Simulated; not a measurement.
# C (Fd-3m): Nb_C, q = −1, part 2 of 2

How does the lattice of C (Fd-3m) respond to Nb_C at charge −1, and which states lie at the filling edge? The model is a cell of 128 host atoms with 1 C taken out and 1 Nb put in.

Plane-wave PAW DFT, PBEsol; relaxation and single points of a defect supercell at fixed charge in a uniform background.

So far: The starting structure; Relaxation, PBEsol.

## Step 3: Levels and charges at this geometry

Level of this step: plane-wave PAW DFT, PBEsol; single point of a charged defect supercell on the structure relaxed with PBEsol; PAW set soft_1.

Defect states can disperse in a cell of this size, so the energy is taken again at a 2×2×2 shifted mesh, on the relaxed structure. This run also reports how far each state near the gap is spread.

The sampling is now a 2×2×2 shifted mesh.

The input, qm1.point/input.yaml:

```yaml
crystal:
  checkpoint: "../qm1.relax_smeared.run"
  host: checkpoint
total_charge: -1
basis:
  ecutwfc: 420
  xc_grid: 2
hamiltonian:
  xc: pbesol
  pseudopotentials: { kind: paw, paw: { folder: soft_1 }, xc_functional: pbe }
kpoints:
  mp_grid: { grid: [2, 2, 2], shift: [0.5, 0.5, 0.5] }
scf:
  occupations: { method: fermi_dirac, width: 0.01 }
  max_iter: 60
output:
  forces: true
  eigenvalues: true
  charged_corrections:
    epsilon: 5.87
    static_epsilon: 5.87
    defect_position: [0.5, 0.5, 0.5]
  eigenstates: { localisation: true }
  populations: true
  band_densities: [{ bands: [v1, v1] }, { bands: [c1, c1] }]
  write_density: true
  write_potential: true
  volumetric_format: npy
  elf: true
checkpoint:
  read: "../qm1.relax_smeared.run"
  write: "../qm1.point.run"
  compress: false
  write_wavefunctions: false
  write_every: 100000
```

Command:

```sh
dft run input.yaml --threads 4 --pin off --max-ram 15073MiB --backend cpu --events-out ev --progress --plain --runs-dir out
```

Numbers of over 12 decimals in the logs are rounded to 6 here.

What it wrote:

```text
[...]
crystal.checkpoint: the structure is that of <dir>, a `relax` run, at its step 6: its result, under pbesol at a charge of -1 e; 128 atoms read, 0 with a starting moment; crystal.structure_sha256 for this input is
[...]
Crystal: 128 atoms, lattice volume = 718.100 Å³
Basis set: ecut = 420 eV, 14163 PW (Γ), exchange–correlation on 144×144×144 points (8 copies of the dense FFT grid, shifted against one another)
Bands: 389, of which v1, the nominal top of the filled ones, is band 261 counted from 1 (260 counted from 0)
Symmetry: 1 space group operations
[...]
k-points: 4 of 8 (time reversal used)
[...]
Stability of the state it starts from, as read at its close in the unpolarized treatment: not read negative (Ritz values of 1 − χ₀K, real part plus size of imaginary part, from 1.2 to 1.3, by its mixing steps under no symmetry)
[...]
iter 1 solved again at ethr=6.27e-6 eV; its pass at ethr=3.10e-3 eV (dr2=3.27e-2 eV) is discarded
[...]
SCF iter   8: F=-35791.682139 eV  HF=-35791.682139 eV  |F-HF|=2.05e-8  |Δ(HF+E_count)|=   4.36e-8  Δρ=2.62e-6  dr2=3.47e-8  ethr=1.92e-11  ⟨swp⟩=12.2  Hψ=8222  notcnv=0
SCF 1 converged in 8 iterations: F = -35791.682139 eV  dr2 = 3.47e-8
[...]
SCF converged after 8 iterations
Free energy (F): -35791.682139 eV
[...]
Internal energy: -35791.672567 eV  (E = F + TS)
E sigma→0 (E₀):  -35791.677353 eV
Entropy (-TS):   -0.009572 eV (-0.075 meV/atom)
Fermi energy:    17.280340 eV
[...]
--- Forces (eV/Å), atoms counted from 1 ---
  atom   1  C      0.03204457     0.03100156     0.03228571
  atom   2  C     -0.03353231    -0.02998511    -0.03098997
  [... 51 atoms left out ...]
  atom  54  C     -0.32894161    -0.04566613    -0.03864100
  atom  55  C      0.18701694    -0.05965740    -0.07766924
  [... 5 atoms left out ...]
  atom  61  C      0.18684852    -0.07827396    -0.06039589
  [... 16 atoms left out ...]
  atom  78  C     -0.03869896    -0.32843824    -0.03715849
  [... 5 atoms left out ...]
  atom  84  C     -0.03613262    -0.03905302    -0.32811256
  atom  85  Nb     0.34395065     0.33295328     0.33538963
  atom  86  C     -0.11996716    -0.10639953    -0.12128382
  atom  87  C      0.05455179     0.05454444    -0.04054304
  [... 5 atoms left out ...]
  atom  93  C      0.05075623    -0.04672114     0.05623431
  [... 23 atoms left out ...]
  atom 117  C     -0.04276099     0.05667998     0.06200445
  [... 11 atoms left out ...]
  max |Σ_I F_I| component: 2.18e-5 eV/Å
--- Charged-cell corrections in eV (Makov–Payne, q = -1.000 e, ε = 5.870) ---
[...]
E_corr1          = +0.395605  (monopole, q²α_M/2εL)
[...]
--- Band table (eV) ---
[...]
[... further k-points left out ...]
--- Löwdin populations: 128 sites ---
  site symbol       q [e]
     0      C      3.9924
     1      C      3.9928
  [... 51 atoms left out ...]
    53      C      4.1518
    54      C      3.9929
  [... 5 atoms left out ...]
    60      C      3.9929
  [... 16 atoms left out ...]
    77      C      4.1514
  [... 5 atoms left out ...]
    83      C      4.1514
    84     Nb     12.5779
    85      C      4.1560
    86      C      3.9926
  [... 5 atoms left out ...]
    92      C      3.9925
  [... 23 atoms left out ...]
   116      C      3.9926
  [... 11 atoms left out ...]
  spilling = 0.003399 (of n_electrons = 522.000000)
--- Band densities, each state counted as filled ---
  window                                       electrons  max residual (eV)  cut levels
  bands: [v1, v1]                               2.000000             3.3e-9           1
  bands: [c1, c1]                               2.000000             2.9e-4           1
```

The job ended after 81 s (4 threads of Intel Xeon 6975P-C (Granite Rapids), shared host; peak memory 5.2 GiB).

Reading the cycles: dr2 is the Hartree energy of the density residual (eV), the measure of convergence; HF is the Harris–Foulkes estimate of the energy, which meets the free energy F at convergence.

Under PBEsol at a 2×2×2 shifted mesh the largest force component on this structure is 0.34 eV/Å, so it isn't at rest in these settings.

States next to the filling edge at the first k-point, on the run's own zero (eigenstates.tsv). The participation number counts the atoms that a state is spread over, of 128; bands count from 0.

| spin | band | energy (eV) | occupation | participation | largest share on | share |
| --- | --- | --- | --- | --- | --- | --- |
| both | 256 | 13.667 | 2.00 | 13.5 | Nb85 | 0.15 |
| both | 257 | 14.145 | 2.00 | 11.8 | Nb85 | 0.19 |
| both | 258 | 14.149 | 2.00 | 11.6 | Nb85 | 0.19 |
| both | 259 | 14.207 | 2.00 | 8.7 | C86 | 0.29 |
| both | 260 | 17.199 | 2.00 | 4.4 | Nb85 | 0.47 |
| both | 261 | 17.200 | 2.00 | 4.4 | Nb85 | 0.47 |
| both | 262 | 18.325 | 0.00 | 115.0 | Nb85 | 0.02 |
| both | 263 | 18.325 | 0.00 | 115.1 | Nb85 | 0.02 |
| both | 264 | 18.395 | 0.00 | 112.4 | C44 | 0.02 |
| both | 265 | 18.431 | 0.00 | 110.0 | Nb85 | 0.03 |
| both | 266 | 18.432 | 0.00 | 109.3 | Nb85 | 0.03 |

Löwdin populations of the atoms near the centre, and their excess over far atoms of the same element, which can also hold differences between inequivalent host sites (the log counts sites from 0):

| atom | distance from the centre (Å) | electrons | excess |
| --- | --- | --- | --- |
| Nb85 | 0.02 | 12.578 | - |
| C86 | 1.87 | 4.156 | 0.163 |
| C54 | 1.89 | 4.152 | 0.159 |
| C84 | 1.89 | 4.151 | 0.159 |
| C78 | 1.89 | 4.151 | 0.158 |
| C87 | 2.57 | 3.993 | 0.000 |
| C93 | 2.57 | 3.993 | 0.000 |
| C117 | 2.57 | 3.993 | 0.000 |

Electrostatic potential energy in the ac plane at fractional y = 0.500, through the centre, with atoms of C and Nb within 0.45 Å of it. With pseudopotentials it is smooth inside the atoms' cores, unlike the true potential.

Values in eV, 13 rows by 16 columns, each cell a mean:
```
-24   2  13  -1 -24   2  13  -1 -24   2  13  -1 -25   1  13  -1
  2  -4  11  12   4  -3  11  12   3  -4  11  12   3  -3  11  12
-14  -6   1 -24 -13  -6   2 -21 -17  -7   2 -20 -15  -7   1 -21
-34   2  12 -12 -31   5  12  -7 -32   0  12 -10 -33   1  12 -11
  2   3  13  11   1   9  11   9   7   3  11  13   4   2  12  12
 -7 -12   2 -12  -5   5  -5 -28 -15   1   4 -10  -7 -11   1 -10
-37   1   8 -24 -35   6   2 -37 -46 -13  10 -16 -38  -1   9 -21
 -2   5  14  11  -1   6  13   2 -17  -8  11  12   0   4  14  11
  0 -12   5   1   0 -12   6   4   7   4   9   4   1 -11   5   1
-34   1   6 -27 -34   1   6 -26 -31  -1   4 -24 -33   0   6 -27
-12   4  14   7 -12   4  14   5 -16   2  13   6 -15   1  14   7
  2  -9   8   9   2  -9   8   9   2  -8   9   9   4  -8   8   9
-24  -2   3 -27 -25  -2   3 -27 -25  -4   3 -27 -24  -3   2 -27
```
Columns run along a (10.1 Å; values clipped at the 3rd and 97th percentile), rows up along c (10.1 Å). Atoms in or near the plane, at fractional coordinates: C at (0.00, 0.00), C at (0.00, 0.25), C at (0.00, 0.50), C at (0.00, 0.75), C at (0.25, 0.00), C at (0.25, 0.25), C at (0.24, 0.50), C at (0.24, 0.75), C at (0.50, 0.00), C at (0.50, 0.24), Nb at (0.50, 0.50), C at (0.50, 0.75), C at (0.75, 0.00), C at (0.75, 0.24) and more.

ELF in the ac plane at fractional y = 0.500, through the centre, with atoms of C and Nb within 0.45 Å of it. It is the smooth field of the valence electrons, not physical close to the nuclei.

Ten even steps from '0' (0.07) to '9' (0.86), each cell a mean:
```
2463254246325424632542463254
8972004897200489720048972004
7885212688511368851026985102
7757765776775687577557757755
8977984797798579779857977985
1786771178678206757821786782
2563145356324535622452463254
8972016985100379840048972005
7984114676300147753126885102
7657656767525535757646756755
8977975887547865578856977985
1786881276337436435730696782
2563354355116757721353464244
8972015897201466620048973004
6985102688510124320026985102
7757755776764356764357757755
8977985897798578668758977985
1786782178678227857831786782
2463254246325424754641463254
8973005897201588621147983004
6885102688510379841026995102
7757755775775577666557766655
8977985897798579779857977985
1786882178688217868821786882
```
Columns run along a (10.1 Å), rows up along c (10.1 Å). Atoms in or near the plane, at fractional coordinates: C at (0.00, 0.00), C at (0.00, 0.25), C at (0.00, 0.50), C at (0.00, 0.75), C at (0.25, 0.00), C at (0.25, 0.25), C at (0.24, 0.50), C at (0.24, 0.75), C at (0.50, 0.00), C at (0.50, 0.24), Nb at (0.50, 0.50), C at (0.50, 0.75), C at (0.75, 0.00), C at (0.75, 0.24) and more.

Valence density in the ac plane at fractional y = 0.500, through the centre, with atoms of C and Nb within 0.45 Å of it. It is the smooth field of the valence electrons, not physical close to the nuclei.

Ten even steps from '_' (0.2 e/Å³) to '@' (5.1 e/Å³), each cell a mean:
```
--::..______::--::..______::--::..______::--::..______::
::::..________::::..________::::..________::::..________
..::..________......________..::..________..::..________
....::............::....__....::::....____....::....____
::::::::::::::::::......::::::::::..::::::::::::::::::::
--::......::----::......::::--::......::----::......::--
--::..____..::--::..______..::::..______::--::..______::
::::..______..::::..________..::..________..::..________
......________......__________......______......________
....::....__............::::..................::....____
::::::::::::::::......::**%%**--......::::::::::::::::::
--::......::----::..__..**@@@@##::__..::------......::--
--::..____..::::::..____--%%@@@@==______..::::..______::
::::..________::::..______::++++--________..::..________
......________......________......________......________
....::....____....::..________......______....::....____
::::::..::::::::::::....::::::..........::::::....::::::
--::......::----::......::----::......::----::......::--
--::..______::--::..____..::--::..____..::::::..______::
::::..________::::..______..::::..________::::..________
......________......________..::..________..::..________
....::....____....::....____....::....____....::....____
::::::..::::::::::::..::::::::::::::::::::::::::::::::::
--::......::----::......::----::......::----::......::--
```
Columns run along a (10.1 Å), rows up along c (10.1 Å). Atoms in or near the plane, at fractional coordinates: C at (0.00, 0.00), C at (0.00, 0.25), C at (0.00, 0.50), C at (0.00, 0.75), C at (0.25, 0.00), C at (0.25, 0.25), C at (0.24, 0.50), C at (0.24, 0.75), C at (0.50, 0.00), C at (0.50, 0.24), Nb at (0.50, 0.50), C at (0.50, 0.75), C at (0.75, 0.00), C at (0.75, 0.24) and more.

From the caveats of place-levels on the PBEsol run of this state at a 2×2×2 shifted mesh, each cut to its opening words:

- charge −1: how wide its charge is, is not read beside other atoms or cores, and a band state would take no correction
- charge −1: its alignment with the host at atomic sites is doubtful: the mean over the far sites moves by +0.0634 eV from their farther parts to their nearer, more than [...]

## Step 4: Summary of results

* charge: −1
* total moment: none, the run has no spin polarisation
* energy over the lowest state of this charge, uncorrected: 0.35 eV
* energy gained in the first finished relaxation of this state as set up: 24.93 eV, from the randomly displaced start
* largest displacement from the ideal sites: 0.35 Å
* neighbours of Nb85: C 1.88, C 1.88, C 1.88, C 1.89, C 2.56, C 2.56, C 2.56, C 2.57, C 2.57, C 2.57, C 2.57, C 2.57, C 2.57, C 2.58 Å
* correction by place-levels, image charge and alignment (PBEsol): -0.02 eV
* move of Nb85 off its site: 0.02 Å
* states at the filling edge: filled in part

What this shows: At charge −1 the cell relaxes by 24.93 eV from its start (a figure that depends in part on that start) in its first finished relaxation; after the last one (PBEsol) atoms stand up to 0.35 Å from the ideal sites. place-levels (PBEsol) holds charge −1 at 2 μB (lowest) and 0 μB (0.34 eV over the lowest), and puts (0/−1) at 3.05 eV above the valence top, with a gap of 4.02 eV. Another run of this charge, with another spin or start, lies 0.35 eV lower under PBEsol at a 2×2×2 shifted mesh, so this is not the ground state. The energy fell by 24.926 eV from the randomly displaced start; against the sites as typed, C78 ends farthest off, by 0.35 Å, once the mean shift is taken out. Under PBEsol at a 2×2×2 shifted mesh, some levels at the filling edge are filled in part, under a smearing of 0.01 eV. Fixed occupations did not converge here, and a width of 0.01 eV did. Keep in mind: PBEsol makes the gap too small and tends to spread out bound carriers; force components of up to 0.34 eV/Å remain in a run at the final settings.

[Logs are printed without paths, hosts, clocks, repeated set-up lines and the standing remarks that a program may print on its own settings, such as how far it seeks lower states.]

[Hosts, paths, dates, database ids (printed as entryN), source tags and the programs' standing remarks are cut or masked in the printed files.]

[A defect's name tells the site on which it was built; relaxed atoms can leave that site.]

[For some hosts the program warned that the k-mesh of the response run may be too coarse for force constants and the static dielectric constant; such warnings are not shown here.]
